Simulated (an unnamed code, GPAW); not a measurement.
# NiSeS (model structure) sheet: optical absorption, part 2 of 2

Aim: how much light one layer of NiSeS (model structure) absorbs, and at which energies. The cell was made here by substitution or stacking, whether or not such a phase is known. The cell is first relaxed with the unnamed code.

GPAW 26.7.0; DFT, RPBE, plane-wave PAW (GPAW data sets), scalar-relativistic, RPA, optical limit.

So far: The starting structure; Relaxation.

### 3. Ground state

First the ground state: is it a metal or has it a gap?

This step: DFT, RPBE, plane-wave PAW (GPAW data sets), scalar-relativistic, ground state (GPAW 26.7.0).

The cell differs from the one that the last finished run ended in (c 28.733 → 18.543 Å).

The input, gs.py:

```python
from ase import Atoms
from ase.dft.bandgap import bandgap
from gpaw import GPAW, PW, FermiDirac

atoms = Atoms(['Se', 'Ni', 'S'],
              cell=[[3.477281190888, 0.000000000029, 0.000000000000],
                    [-1.738640595469, 3.011413847396, 0.000000000000],
                    [0.000000000000, 0.000000000000, 18.542752830000]],
              scaled_positions=[[1.000000000000, 1.000000000000, 0.565333921100],
                                [0.333333333333, 0.666666666667, 0.495807080500],
                                [0.666666666667, 0.333333333333, 0.434666078900]],
              pbc=[True, True, False])
atoms.set_initial_magnetic_moments([0.0, 1.0, 0.0])
atoms.calc = GPAW(mode=PW(450), xc='RPBE', kpts={'size': (7, 7, 1), 'gamma': True},
                  occupations=FermiDirac(0.05), maxiter=150, txt='gs.txt')
print('energy (eV)', atoms.get_potential_energy())
print('Fermi level (eV)', atoms.calc.get_fermi_level())
print('valence electrons', atoms.calc.get_number_of_electrons())
print('gap (eV)', bandgap(atoms.calc, output=None)[0])
print('direct gap (eV)', bandgap(atoms.calc, direct=True, output=None)[0])
print('moments', atoms.get_magnetic_moments().round(3).tolist())
atoms.calc.write('gs.gpw')
```

Started as:

```
> OMP_NUM_THREADS=1 python gs.py
```

Numbers of over 12 decimals in the logs are rounded to 6 here.

The log of the run:

```text
__  _  _
 | _ |_)|_||  |
 |__||  | ||/\| - 26.7.0

Versions:
  Python: 3.12.14
  ASE:    3.29.0
  Numpy:  2.5.5
  Scipy:  1.18.1
  Libxc:  7.0.0

Input parameters:
  mode=PW(ecut=450.000000),
  kpts=MonkhorstPack(size=(7, 7, 1), gamma=True),
  maxiter=150,
  occupations=Occupations(name='fermi-dirac', width=0.05, fixmagmom=False),
  xc=XC(name='RPBE')

Diagonalizing LCAO Hamiltonian
Converting LCAO to pw mode

             Se

        Ni

           S

Atoms  # Å, Bohr magnetons
|   | symbol |         x |        y |         z |    initial magnetic moments |
| 0 |     Se |  1.738641 | 3.011414 | 10.482847 | ( 0.0000,  0.0000,  0.0000) |
| 1 |     Ni | -0.000000 | 2.007609 |  9.193628 | ( 0.0000,  0.0000,  1.0000) |
| 2 |      S |  1.738641 | 1.003805 |  8.059906 | ( 0.0000,  0.0000,  0.0000) |

Unit cell  # Å
| periodic |         x |        y |         z |   lengths |     angles |
|      yes |  3.477281 | 0.000000 |  0.000000 |  3.477281 |  90.000000 |
|      yes | -1.738641 | 3.011414 |  0.000000 |  3.477281 |  90.000000 |
|       no |  0.000000 | 0.000000 | 18.542753 | 18.542753 | 120.000000 |

Number of symmetries: 6
Symmetry operations  # r_c * U_cc + t_c -> r_c
|   | kind |            matrix            |
| 0 |  σ   |  1, 1, 0,  0,-1, 0,  0, 0, 1 |
| 1 |  E   |  1, 0, 0,  0, 1, 0,  0, 0, 1 |
| 2 |  C3  |  0, 1, 0, -1,-1, 0,  0, 0, 1 |
| 3 |  σ   |  0,-1, 0, -1, 0, 0,  0, 0, 1 |
| 4 |  σ   | -1, 0, 0,  1, 1, 0,  0, 0, 1 |
| 5 |  C3  | -1,-1, 0,  1, 0, 0,  0, 0, 1 |

BZ-sampling:
  Number of BZ points: 49
  Number of IBZ points: 8

  Monkhorst-Pack size: [7, 7, 1]
  Monkhorst-Pack shift: [0, 0, 0]

K-points  # in reciprocal-cell coordinates
|   |                                coordinates |     weight |
| 0 | (  0.00000000,   0.00000000,   0.00000000) | 0.02040816 |
| 1 | (  0.14285714,   0.00000000,   0.00000000) | 0.12244898 |
| 2 | (  0.28571429,  -0.14285714,   0.00000000) | 0.12244898 |
| 3 | (  0.28571429,   0.00000000,   0.00000000) | 0.12244898 |
| 4 | (  0.42857143,  -0.14285714,   0.00000000) | 0.24489796 |
| 5 | (  0.42857143,   0.00000000,   0.00000000) | 0.12244898 |
| 6 | (  0.42857143,   0.28571429,   0.00000000) | 0.12244898 |
| 7 | (  0.42857143,   0.42857143,   0.00000000) | 0.12244898 |

Plane wave coefficients: 4244
Cutoff: 450.000000 eV

Spin-components: 2 (collinear spins)
Bands:           20
Projectors:      16
Spin-degeneracy: 1
Datatype:        complex128

Parallelization:
  kpt:    1
  domain: 1
  band:   1

Density:
  Valence electrons: 28.0
  Components: 2
  Grid points: [18 18 96]
  Charge: 0.0  # |e|

Potential:
  Grid points: [18 18 96]

species:
  Se:
    name:    Selenium
    id:
    Z:       34.0
    valence: 6
    core:    28
    charge:  0.0  # [|e|]
    compensation charges:
      type: gauss
      rc: 0.27  # [Å]
      lmax: 2
    cutoffs:
      filter: 1.77  # [Å]
      core: 2.67  # [Å]
    projectors
    | kind |    occ | energy [eV] | rcut [Å] |
    |   4s |  2.000 |     -17.221 |    0.847 |
    |   4p |  4.000 |      -6.481 |    1.005 |
    |    s |        |       9.991 |    0.847 |
    |    p |        |      20.730 |    1.005 |
    |    d |        |       0.000 |    0.847 |

    Using partial waves for Se as LCAO basis

  Ni:
    name:    Nickel
    id:
    Z:       28.0
    valence: 16
    core:    12
    charge:  0.0  # [|e|]
    compensation charges:
      type: gauss
      rc: 0.36  # [Å]
      lmax: 2
    cutoffs:
      filter: 2.14  # [Å]
      core: 1.98  # [Å]
    projectors
    | kind |    occ | energy [eV] | rcut [Å] |
    |   4s |  2.000 |      -5.557 |    1.164 |
    |   3p |  6.000 |     -71.403 |    1.207 |
    |   4p |  0.000 |      -1.222 |    1.207 |
    |   3d |  8.000 |      -8.814 |    1.138 |
    |    s |        |      21.654 |    1.164 |
    |    d |        |      18.397 |    1.138 |

    Using partial waves for Ni as LCAO basis

  S:
    name:    Sulfur
    id:
    Z:       16.0
    valence: 6
    core:    10
    charge:  0.0  # [|e|]
    compensation charges:
      type: gauss
      rc: 0.24  # [Å]
      lmax: 2
    cutoffs:
      filter: 1.77  # [Å]
      core: 1.66  # [Å]
    projectors
    | kind |    occ | energy [eV] | rcut [Å] |
    |   3s |  2.000 |     -17.247 |    0.974 |
    |   3p |  4.000 |      -6.991 |    0.979 |
    |    s |        |       9.964 |    0.974 |
    |    p |        |      20.220 |    0.979 |
    |    d |        |       0.000 |    0.900 |

    Using partial waves for S as LCAO basis

Reference energy: -118344.804931  # eV

eigensolver:
  PPCG
  Converge bands: occupied
  niter=2

density mixing:
  MSR1-Mixer
  Pratt-step length: 0.05
  Maximum mixing coefficient: 0.75
  Old densities: 10
  SVD Regularization: 0.005
  Good broyden scale: 1.0
  Trust region scale: 1.0
  Backstep threshold: 4.0
  History deletion threshold: 6.0
  Fourier metric: weight=20.0, sigma=0.015

occupation numbers:
  Fermi-Dirac:
    width: 0.0500  # eV

poisson solver:
  ecut: 3600.000000  # eV

xc functional:
  name: RPBE with 2 nearest neighbor stencil

convergence criteria:
- Maximum [total energy] change in last 3 cyles: 0.0005 eV / valence electron
- Maximum integral of absolute [dens]ity change: 0.0001 electrons / valence electron
- Maximum integral of absolute [eigenst]ate change: 4e-08 eV^2 / valence electron
maximum number of iterations: 150

SCF iterations
|iter     |      energy | eigst |  dens |  magmom |
|iter:   1||  -14.853199 | +0.34 |       |  +1.0005|
|iter:   2||  -14.396896 | -1.01 | -0.98 |  +0.9515|
|iter:   3||  -14.312921 | -1.53 | -1.10 |  +0.7656|
|iter:   4||  -14.424065 | -1.97 | -1.25 |  +0.5205|
|iter:   5||  -14.402278 | -1.65 | -1.33 |  +0.1790|
|iter:   6||  -14.410323 | -2.42 | -1.74 |  -0.0137|
|iter:   7||  -14.412722c| -3.25 | -2.08 |  -0.0295|
|iter:   8||  -14.414866c| -3.64 | -2.31 |  -0.0147|
|iter:   9||  -14.415176c| -4.11 | -2.79 |  -0.0033|
|iter:  10||  -14.415208c| -4.61 | -3.25 |  -0.0001|
|iter:  11||  -14.415211c| -5.04 | -3.79 |  +0.0002|
|iter:  12||  -14.415212c| -5.42 | -4.23c|  +0.0001|
|iter:  13||  -14.415212c| -5.75 | -4.73c|  -0.0000|
|iter:  14||  -14.415212c| -6.09 | -5.37c|  -0.0000|
|iter:  15||  -14.415212c| -6.39 | -5.86c|  -0.0000|
|iter:  16||  -14.415212c| -6.74 | -6.11c|  +0.0000|
|iter:  17||  -14.415212c| -7.02 | -6.39c|  +0.0000|
|iter:  18||  -14.415212c| -7.34 | -6.68c|  +0.0000|
|iter:  19||  -14.415212c| -7.57c| -7.31c|  +0.0000|

Converged in 19 steps
Energy contributions relative to reference atoms: (reference = -118344.804931)

Energy contributions:
  Kinetic:          12.655224
  Coulomb:         -11.939897
  Zero:              0.129306
  External:          0.000000
  Xc:              -15.259544
  Entropy:          -0.000604
  Spinorbit:         0.000000
  ----------------------------
  Free energy:     -14.415514
  Extrapolated:    -14.415212

dipole moment: (-6.115631, -11.229037, 0.058103)  # |e|*Ang

Total magnetic moment: (0.000000, 0.000000, 0.000000)

Local magnetic moments
|        x |        y |         z |
| 0.000000 | 0.000000 | -0.000000 |  # Se   0
| 0.000000 | 0.000000 |  0.000000 |  # Ni   1
| 0.000000 | 0.000000 |  0.000000 |  # S    2

Fermi level: -1.932
Eigenvalues  # (at kpt = [0.000, 0.000, 0.000])
| band index |      eig [eV] | occ [0-1] |      eig [eV] | occ [0-1] |
|          0 |       -66.519 |     1.000 |       -66.519 |     1.000 |
|        ... |               |           |               |           |
|          6 |        -6.199 |     1.000 |        -6.199 |     1.000 |
|          7 |        -6.199 |     1.000 |        -6.199 |     1.000 |
|          8 |        -4.463 |     1.000 |        -4.463 |     1.000 |
|          9 |        -4.462 |     1.000 |        -4.462 |     1.000 |
|         10 |        -3.605 |     1.000 |        -3.605 |     1.000 |
|         11 |        -2.810 |     1.000 |        -2.810 |     1.000 |
|         12 |        -2.156 |     0.989 |        -2.156 |     0.989 |
|         13 |        -2.156 |     0.989 |        -2.156 |     0.989 |
|         14 |        -0.424 |     0.000 |        -0.424 |     0.000 |
|         15 |        -0.424 |     0.000 |        -0.424 |     0.000 |
|         16 |         2.361 |     0.000 |         2.361 |     0.000 |
|         17 |         2.947 |     0.000 |         2.947 |     0.000 |
|         18 |         3.490 |     0.000 |         3.490 |     0.000 |
|         19 |         3.717 |     0.000 |         3.717 |     0.000 |

Gap: 0.508 eV
Transition (v -> c):
  (s=0, k=0, n=13, [0.00, 0.00, 0.00]) -> (s=0, k=6, n=14, [0.43, 0.29, 0.00])
Direct/indirect transitions are different
Direct gap: 1.066 eV
Transition at: (s=0, k=2, n=13, [0.29, -0.14, 0.00])
vacuum-level: 3.249  # V

--- standard output ---
energy (eV) -14.415212
Fermi level (eV) -1.932164
valence electrons 28.0
gap (eV) 0.508198
direct gap (eV) 1.065976
moments [-0.0, 0.0, 0.0]
```

Read-outs, printed or worked out from the files:

```
energy                 : -14.42 eV
Fermi energy           : -1.932 eV
gap on the k-mesh      : 0.5082 eV
direct gap on the mesh : 1.066 eV
electrons              : 28
```

There is a gap, 0.51 eV on this mesh (points off the mesh can give less), so no carriers' term is needed.

### 4. Bands for the response

The response needs many more empty bands than the density does.

This step: DFT, RPBE, plane-wave PAW (GPAW data sets), scalar-relativistic, bands at fixed density (GPAW 26.7.0).

The input, nscf.py:

```python
from ase.dft.bandgap import bandgap
from gpaw import GPAW, FermiDirac

calc = GPAW('gs.gpw').fixed_density(kpts={'size': (24, 24, 1), 'gamma': True}, nbands=55, convergence={'bands': 49},
                                    occupations=FermiDirac(0.001), txt='nscf.txt')
print('gap (eV)', bandgap(calc, output=None)[0])
print('direct gap (eV)', bandgap(calc, direct=True, output=None)[0])
print('top band over the Fermi level (eV)', min(calc.get_eigenvalues(kpt=k)[48] for k in range(len(calc.get_ibz_k_points()))) - calc.get_fermi_level())
calc.write('full.gpw', mode='all')
```

Started as:

```
> OMP_NUM_THREADS=1 python nscf.py
```

The log of the run:

```text
Diagonalizing LCAO Hamiltonian
Converting LCAO to pw mode
convergence criteria:
- Maximum integral of absolute [eigenst]ate change: 4e-08 eV^2 / valence electron
maximum number of iterations: 150

SCF iterations
|iter     |      energy | eigst |  dens |  magmom |
|iter:   1||             | +3.48 |       |  +0.0000|
|iter:   2||             | +2.27 |       |  +0.0000|
|iter:   3||             | +1.58 |       |  +0.0000|
|iter:   4||             | +0.67 |       |  +0.0000|
|iter:   5||             | -0.15 |       |  +0.0000|
|iter:   6||             | -1.05 |       |  +0.0000|
|iter:   7||             | -1.81 |       |  +0.0000|
|iter:   8||             | -2.62 |       |  +0.0000|
|iter:   9||             | -3.31 |       |  +0.0000|
|iter:  10||             | -4.04 |       |  +0.0000|
|iter:  11||             | -4.62 |       |  +0.0000|
|iter:  12||             | -5.28 |       |  +0.0000|
|iter:  13||             | -5.84 |       |  +0.0000|
|iter:  14||             | -6.38 |       |  +0.0000|
|iter:  15||             | -6.89 |       |  +0.0000|
|iter:  16||             | -7.30 |       |  +0.0000|
|iter:  17||             | -7.75c|       |  +0.0000|
SCF steps: 17
  __  _  _
 | _ |_)|_||  |
 |__||  | ||/\| - 26.7.0

Versions:
  Python: 3.12.14
  ASE:    3.29.0
  Numpy:  2.5.5
  Scipy:  1.18.1
  Libxc:  7.0.0

Input parameters:
  mode=PW(ecut=450.000000),
  convergence={'bands': 49},
  gpts=array([18, 18, 96]),
  kpts=MonkhorstPack(size=(24, 24, 1), gamma=True),
  maxiter=150,
  nbands=55,
  occupations=Occupations(name='fermi-dirac', width=0.001, fixmagmom=False),
  parallel={},
  xc=XC(name='RPBE')

--- standard output ---
gap (eV) 0.452211
direct gap (eV) 0.732853
top band over the Fermi level (eV) 18.248869
```

Read-outs, printed or worked out from the files:

* gap on the k-mesh: 0.4522 eV
* direct gap on the mesh: 0.7329 eV

### 5. Dielectric function, RPA

Transitions between filled and empty bands, summed over the zone, give the optical response, so mesh, band count and broadening shape it.

The induced potential is part of this response.

This step: DFT, RPBE, plane-wave PAW (GPAW data sets), scalar-relativistic, RPA, optical limit (GPAW 26.7.0).

The input, df.py:

```python
from gpaw.response.df import DielectricFunction

df = DielectricFunction('full.gpw', frequencies={'type': 'nonlinear', 'domega0': 0.03, 'omega2': 8},
                        ecut=50,
                        eta=0.15,
                        nbands=49,
                        truncation='2D',
                        txt='df.txt')
for direction in ['x', 'z']:
    df.get_polarizability(xc='RPA', direction=direction, filename=f'df_{direction}.csv')
```

Started as:

```
> OMP_NUM_THREADS=1 python df.py
```

The log of the run:

```text
Using integrator: PointIntegrator
NonLinearFrequencyDescriptor(from 0.000 to 86.247 eV, 527 points)
Nonperiodic BCs:  [False False  True]
Using integrator: PointIntegrator
NonLinearFrequencyDescriptor(from 0.000 to 86.247 eV, 527 points)
Nonperiodic BCs:  [False False  True]

Calculating chi0 body with:
    Ground state adapter containing:
    Number of spins: 2
    Number of kpoints: 576
    Number of irreducible kpoints: 61
    Number of completely occupied states: 14
    Number of partially occupied states: 14

    Linear response parametrization:
    q_c: [0.0, 0.0, 0.0]
    Number of frequency points: 527
    Planewave cutoff: 50.0
    Number of bands: 49
    Number of planewaves: 129
    Broadening (eta): 0.15

Integrating chi0 body.

Symmetries of q_c:
    Direct symmetries (Uq -> q): 6
    Indirect symmetries (TUq -> q): 6
In total 12 allowed symmetries.

61 groups of equivalent kpoints. 89.409722% reduction.

Integral kind: spectral function

Calculating chi0 optical extensions with:
    Ground state adapter containing:
    Number of spins: 2
    Number of kpoints: 576
    Number of irreducible kpoints: 61
    Number of completely occupied states: 14
    Number of partially occupied states: 14

    Linear response parametrization:
    Number of frequency points: 527
    Planewave cutoff: 50.0
    Number of bands: 49
    Number of planewaves: 129
    Broadening (eta): 0.15
Integrating chi0 head and wings.

Symmetries of q_c:
    Direct symmetries (Uq -> q): 6
    Indirect symmetries (TUq -> q): 6
In total 12 allowed symmetries.

61 groups of equivalent kpoints. 89.409722% reduction.

Integral kind: spectral function wings
```

This step gave:

| Item | Value |
| --- | --- |
| static polarisability along x | 13.30 Å |
| strongest absorbance peak | 1.264 eV |
| peak absorbance | 10.59 % |

Some rows of df_x.csv (energy; Re and Im without local fields; Re and Im with them):

```text
0.000000, 14.632195, -0.000000, 13.299397, -0.000000
0.460735, 16.964507, 2.334907, 15.375710, 2.073393
0.943989, 14.239781, 15.742431, 13.061414, 13.965638
1.451455, 0.332188, 13.049450, 0.660231, 11.822578
1.984998, -1.288239, 7.302103, -0.965723, 6.849845
2.546682, -1.016550, 5.320598, -0.593367, 5.018568
3.138794, -1.760661, 4.528655, -1.282135, 4.624321
3.763875, -1.837135, 2.648923, -1.818736, 2.974933
4.424758, -0.579141, 1.439843, -0.727499, 1.491510
5.124608, -0.182622, 1.676847, -0.311409, 1.702836
5.866977, -0.031391, 1.141151, -0.273005, 1.239360
6.655862, 0.980632, 1.709258, 0.631238, 1.459624
7.495775, 0.278669, 2.502403, 0.156831, 2.199811
8.391833, -0.368063, 1.533049, -0.516196, 1.340807
9.349861, -0.106327, 1.613494, -0.304900, 1.225747
10.376517, -0.317472, 1.847599, -0.258054, 1.375408
11.479449, -0.877533, 1.705433, -0.533422, 1.355475
12.667487, -1.101147, 0.997690, -0.865472, 0.836438
13.950874, -0.974995, 0.773224, -0.586260, 0.566566
15.341572, -0.860130, 0.426470, -0.546112, 0.531447
16.853625, -0.708082, 0.281168, -0.545688, 0.439481
```

Values under the direct gap are tails of Lorentzian lines. Absorbance of the free sheet, E ∥ x against photon energy; read off at these points:

```csv
photon energy (eV),"absorbance of the free sheet, E ∥ x (%)"
0.00,0
0.50,0.793
1.00,8.63
1.28,10.6
1.50,9.55
2.00,7.89
2.50,7.57
3.00,8.32
3.10,8.54
3.50,7.28
4.00,4.99
4.50,4.09
5.00,5.16
5.12,5.26
5.50,4.56
6.00,3.73
6.50,4.85
7.00,7.32
7.50,9.49
8.00,8.62
8.50,6.64
9.00,7.10
9.50,6.91
10.00,7.35
10.50,8.41
11.00,8.45
11.50,9.00
12.00,8.60
12.50,6.81
13.00,5.43
13.50,4.86
14.00,4.80
14.50,5.16
15.00,4.94
15.50,4.81
16.00,4.80
16.50,4.95
17.00,4.42
17.50,3.96
18.00,3.51
```

Values under the direct gap are tails of Lorentzian lines. The Im polarisability per area by photon energy; read off at these points:

| photon energy (eV) | E ∥ x (Å) | E ∥ z (Å) |
| --- | --- | --- |
| 0.00 | 0 | 0 |
| 0.50 | 2.51 | 0.00197 |
| 1.00 | 14.9 | 0.00807 |
| 1.11 | 15.8 | 0.0101 |
| 1.50 | 11.1 | 0.0296 |
| 2.00 | 6.74 | 0.0436 |
| 2.50 | 5.15 | 0.0332 |
| 3.00 | 4.76 | 0.0532 |
| 3.50 | 3.53 | 0.0263 |
| 4.00 | 2.06 | 0.0145 |
| 4.50 | 1.49 | 0.0228 |
| 5.00 | 1.71 | 0.0394 |
| 5.50 | 1.36 | 0.0874 |
| 6.00 | 1.01 | 0.0790 |
| 6.50 | 1.23 | 0.0915 |
| 7.00 | 1.77 | 0.135 |
| 7.50 | 2.20 | 0.143 |
| 8.00 | 1.86 | 0.138 |
| 8.50 | 1.32 | 0.111 |
| 9.00 | 1.34 | 0.101 |
| 9.50 | 1.23 | 0.0980 |
| 10.00 | 1.25 | 0.119 |
| 10.50 | 1.38 | 0.135 |
| 11.00 | 1.32 | 0.154 |
| 11.50 | 1.35 | 0.153 |
| 12.00 | 1.23 | 0.181 |
| 12.50 | 0.920 | 0.170 |
| 13.00 | 0.695 | 0.199 |
| 13.50 | 0.595 | 0.212 |
| 14.00 | 0.567 | 0.201 |
| 14.50 | 0.590 | 0.203 |
| 15.00 | 0.545 | 0.200 |
| 15.50 | 0.512 | 0.238 |
| 16.00 | 0.495 | 0.262 |
| 16.50 | 0.496 | 0.256 |
| 17.00 | 0.428 | 0.280 |
| 17.50 | 0.370 | 0.353 |
| 17.83 | 0.329 | 0.388 |
| 18.00 | 0.318 | 0.379 |

Table of Re polarisability per area by photon energy:

```csv
photon energy (eV),E ∥ x (Å),E ∥ z (Å)
0,13.3,0.371
1,11.6,0.381
2,-0.926,0.354
3,-0.737,0.355
4,-1.56,0.367
5,-0.204,0.417
6,-0.188,0.385
7,0.466,0.400
8,-0.512,0.338
9,-0.278,0.352
10,-0.210,0.396
11,-0.417,0.387
12,-0.807,0.396
13,-0.799,0.408
14,-0.577,0.393
15,-0.538,0.417
16,-0.499,0.427
17,-0.551,0.483
18,-0.507,0.418
```

The most distinct maxima of the absorbance of the free sheet, E ∥ x lie at 1.28, 7.55 and 11.56 eV, the highest at 1.28 eV. 

### 6. What came out

```yaml
static_polarisability_along_x: 13.3 Å
strongest_absorbance_peak: 1.26 eV
peak_absorbance: 10.6 %
```

**Reading.** At this level (RPBE, RPA) the NiSeS sheet has a static in-plane polarisability of 13.30 Å and absorbs 7.7 % of green light at normal incidence. In the base run the highest peak of the absorbance is 10.6 % of normally incident light, at 1.26 eV (E ∥ x, up to 18 eV). On the mesh the gap is 0.45 eV and the least direct gap 0.73 eV, so on this mesh the band edges lie at different points. Excitons and phonon-assisted transitions are missing; RPBE gaps are as a rule too small, which pulls the onset down and the polarisability up. The magnetic state comes from one start and need not be the lowest. The sum runs over mesh points, so small or evenly spaced maxima can still be ripples of the mesh. The curves end at 18 eV, about where the summed bands run out. GPAW gives the polarisability directly, with the Coulomb interaction cut off across the sheet. In this version of GPAW the matrix elements of the optical limit are incomplete, which can lower ε − 1 by up to a tenth where first-row anions or d states rule, and shift it by more in d metals.

[Machine, clock and banner lines and Python warnings are left out of the logs.]

[Logs are printed without paths, hosts, clocks, repeated set-up lines and the standing remarks that a program may print on its own settings, such as how far it seeks lower states.]

[Hosts, paths, dates, database ids (printed as entryN), source tags and the programs' standing remarks are cut or masked in the printed files.]
